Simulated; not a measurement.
# Collinear magnetic orders of ErGa2

A self-consistent run ends on one state, which hangs on the start. Several orders of ErGa2 are therefore started and their energies compared.

Calculated with an electronic-structure code; LDA with U = 6 eV on Er f; plane-wave spin-polarised DFT, collinear, default PAW files, self-consistent single point.

This is a report of a sequence of runs, with most program output left out.

In doubt: a part-filled 4f shell, where there is one, can sit in one of many states (steps 2, 3), so energies may not be the lowest and differences between runs may mislead; couplings from runs with rigid moments are approximate, which bears on exchange couplings and what follows from them; derivatives with an open 4f shell can jump between states (in some of the runs), which bears on exchange couplings and what follows from them.

**1. The starting structure**

It takes space group P6/mmm (No. 191, hexagonal). Conventional cell: a = 4.230 Å, b = 4.230 Å, c = 4.000 Å, α = 90.00°, β = 90.00°, γ = 120.00°. Nearest to Er lie 12 Ga at 3.16 Å. Ga has 3 Ga at 2.44 Å and 6 Er at 3.16 Å nearest. Farther neighbours are not listed.

**2. Start 1: ferro +**

The density is converged from the given moments; the state reached depends on that start.

All moments start parallel, the simplest order.

Contents of input.yaml:

```yaml
crystal:
  lattice:
    - [4.23, 0.0, 0.0]
    - [-2.115, 3.663287458, 0.0]
    - [0.0, 0.0, 4.0]
  atoms:
    - { symbol: Er, position: [0.0, 0.0, 0.0], spin: 3.0 }
    - { symbol: Ga, position: [0.3333333333, 0.6666666667, 0.5] }
    - { symbol: Ga, position: [0.6666666667, 0.3333333333, 0.5] }
magnetization:
  spin_polarized: true
kpoints:
  mp_grid: { grid: [12, 12, 12] }
hamiltonian:
  xc: lda
  hubbard: { sites: [{ species: Er, l: f, u_eff: 6.0 }] }
scf:
  occupations: { method: fermi_dirac, width: 0.05 }
  lower_state_search: "off"
checkpoint:
  write: ground.run
  compress: false
  write_wavefunctions: false
  write_every: 100000
```

The run is started by

```
$ dft run input.yaml --threads 2 --pin off --max-ram 5120MiB --backend cpu --events-out ev --progress --plain --runs-dir out
```

It took 3 min on 2 threads of Arm Neoverse V2, shared host; peak memory 1.4 GiB; 5.8 min of CPU time.

Site moment by atom:

| atom | site moment (μB) |
| --- | --- |
| Er1 | 2.90 |
| Ga2 | 0.00 |
| Ga3 | 0.00 |

The run ends ferromagnetic, with moments up to 2.90 μB.

**3. Run 2 (antiferro q=(0,1/2,1/2) +−)**

Wavevectors q are in fractions of the reciprocal vectors of the first cell as typed.

Opposed moments come next; the k mesh has the same density, so that energies compare.

This order needs a doubled cell of 6 atoms.

input.yaml, the sections that differ from step 2:

```yaml
crystal:
  lattice:
    - [4.23, 0.0, 0.0]
    - [-4.23, 7.326574916, 0.0]
    - [-2.115, 3.663287458, 4.0]
  atoms:
    - { symbol: Er, position: [0.0, 0.0, 0.0], spin: 3.0 }
    - { symbol: Er, position: [0.0, 0.5, 0.0], spin: -3.0 }
    - { symbol: Ga, position: [0.3333333333, 0.0833333333, 0.5] }
    - { symbol: Ga, position: [0.3333333333, 0.5833333333, 0.5] }
    - { symbol: Ga, position: [0.6666666667, 0.9166666666, 0.5] }
    - { symbol: Ga, position: [0.6666666667, 0.4166666666, 0.5] }
kpoints:
  mp_grid: { grid: [12, 6, 12] }
# magnetization, hamiltonian, scf, checkpoint: as in step 2
```

Elapsed: 2.2 min, on 2 threads; peak memory 1.9 GiB; 4.4 min of CPU time.

Site moment by atom:

```
atom  site moment (μB)
 Er1              2.07
 Er2             -2.07
 Ga3              0.00
 Ga4              0.00
 Ga5              0.00
 Ga6              0.00
```

The run ends antiferromagnetic, with moments up to 2.07 μB, 73.1 meV an atom below the first run in free energy.

**4. Run 3 (antiferro q=(0,1/2,0) +−)**

This order needs a doubled cell of 6 atoms.

This run holds the same structure in another cell (c 5.822 → 4.000 Å, α 43.4 → 90.0°, β 111.3 → 90.0°).

input.yaml, the sections that differ from step 3:

```yaml
crystal:
  lattice:
    - [4.23, 0.0, 0.0]
    - [-4.23, 7.326574916, 0.0]
    - [0.0, 0.0, 4.0]
  atoms:
    - { symbol: Er, position: [0.0, 0.0, 0.0], spin: 3.0 }
    - { symbol: Er, position: [0.0, 0.5, 0.0], spin: -3.0 }
    - { symbol: Ga, position: [0.3333333333, 0.3333333334, 0.5] }
    - { symbol: Ga, position: [0.3333333333, 0.8333333333, 0.5] }
    - { symbol: Ga, position: [0.6666666667, 0.1666666666, 0.5] }
    - { symbol: Ga, position: [0.6666666667, 0.6666666666, 0.5] }
# magnetization, kpoints, hamiltonian, scf, checkpoint: as in step 3
```

Run time: 4.7 min. Hardware: 2 threads; peak memory 2.2 GiB.

Residual by cycle:

cycle, log10 residual and a bar from the least value:
```
        1        1.8 ###########################
        4        2.1 #############################
        6        1.4 ########################
        9        2.3 ##############################
       12        2.0 #############################
       15        0.7 ####################
       17        0.6 ###################
       20        0.0 ###############
       23       -2.3 
       26       -2.0 ##
       28        0.9 #####################
       31       -0.7 ##########
```

The run was cut off at its time limit.

After 31 cycles the residual stands at 0.19.

The program's message: “Error: SIGTERM received: cancelled by the caller after 31 completed SCF iterations”

**5. Start 4: antiferro q=(0,0,1/2) +−**

The cell is doubled to 6 atoms to hold this order.

This run holds the same structure in another cell (b 8.460 → 4.230 Å, c 5.822 → 8.000 Å, α 43.4 → 90.0°, β 111.3 → 90.0°).

input.yaml, the sections that differ from step 4:

```yaml
crystal:
  lattice:
    - [4.23, 0.0, 0.0]
    - [-2.115, 3.663287458, 0.0]
    - [0.0, 0.0, 8.0]
  atoms:
    - { symbol: Er, position: [0.0, 0.0, 0.0], spin: 3.0 }
    - { symbol: Er, position: [0.0, 0.0, 0.5], spin: -3.0 }
    - { symbol: Ga, position: [0.3333333333, 0.6666666667, 0.25] }
    - { symbol: Ga, position: [0.3333333333, 0.6666666667, 0.75] }
    - { symbol: Ga, position: [0.6666666667, 0.3333333333, 0.25] }
    - { symbol: Ga, position: [0.6666666667, 0.3333333333, 0.75] }
kpoints:
  mp_grid: { grid: [12, 12, 6] }
# magnetization, hamiltonian, scf, checkpoint: as in step 4
```

Run time: 4.7 min. Hardware: 2 threads; peak memory 2 GiB.

Residual by cycle:

cycle, log10 residual and a bar from the least value:
```
        1        1.8 ##############################
       11        0.8 ##########################
       20       -2.5 #############
       30       -1.4 #################
       39       -1.6 #################
       49       -1.0 ###################
       58       -2.4 ##############
       68       -2.6 #############
       77       -2.9 ############
       87       -3.7 #########
       96       -1.9 ################
      106       -5.9
```

The run was cut off at its time limit.

After 106 cycles the residual stands at 1.2e-6.

**6. Energies of the orders**

Lowest of the starts tried; no proof of the ground state. Ranking, by row:

```csv
typed order,final state,order kept,energy over the lowest (meV an atom),energy (meV a magnetic atom),largest moment (μB),net moment (μB a cell),atoms
"antiferro q=(0,1/2,1/2) +-",antiferromagnetic,yes,0,0,2.068,0,6
ferro +,ferromagnetic,yes,73.1,219.3,2.897,2.938,3
```

**7. Outcome**

```
lowest state found                : antiferromagnetic (typed antiferro q=(0,1/2,1/2) +−)
largest site moment in that state : 2.07 μB
net moment a cell in that state   : 0 μB
next state                        : ferromagnetic, 219 meV a magnetic atom higher
```

**Reading.** Of the runs that finished, the antiferromagnetic state from the start «antiferro q=(0,1/2,1/2) +−» lies lowest, with moments up to 2.07 μB, 219 meV a magnetic atom below the next, a ferromagnetic state. A coupling run on the lowest state with moments reads a negative rotation (-0.52 meV a cell at q = (0.00, 0.31, 0.00) of its cell, a point of a coarse mesh), so another order, collinear or not, may lie lower; for orders in the ranking the self-consistent energies outweigh this reading. Not in the ranking, since the run did not finish: «antiferro q=(0,1/2,0) +−» and «antiferro q=(0,0,1/2) +−».

To bear in mind: Only free energies at a smearing of 0.05 eV are compared; with states at the Fermi level the differences shift at zero width. Only 2 distinct collinear end states were compared; further patterns, canted and longer-period orders are not in the ranking. The cell is a database entry; whether it is the phase that this substance takes at low temperature was not checked, so the results belong to this structure alone. The program's own search for lower states was off in the run that this rests on. The orders lie much further apart than the couplings allow: they ended in unlike orbital states under U, so the ranking is not one of magnetic orders alone and the state may not be the lowest. Open f shells have many stationary orbital fillings and no spin–orbit coupling acts here, so the state need not be the lowest and spin-only moments miss the orbital part.

[Logs and program files are shortened in this print: banners, set-up blocks, solver, clock and traceback lines can be left out without a mark of their own.]

[Logs are printed without paths, hosts, clocks, repeated set-up lines and the standing remarks that a program may print on its own settings, such as how far it seeks lower states.]

[Hosts, paths, dates, database ids (printed as entryN), source tags and the programs' standing remarks are cut or masked in the printed files.]

[Where a cell is said to come from a database of computed structures, the database is the Materials Project.]
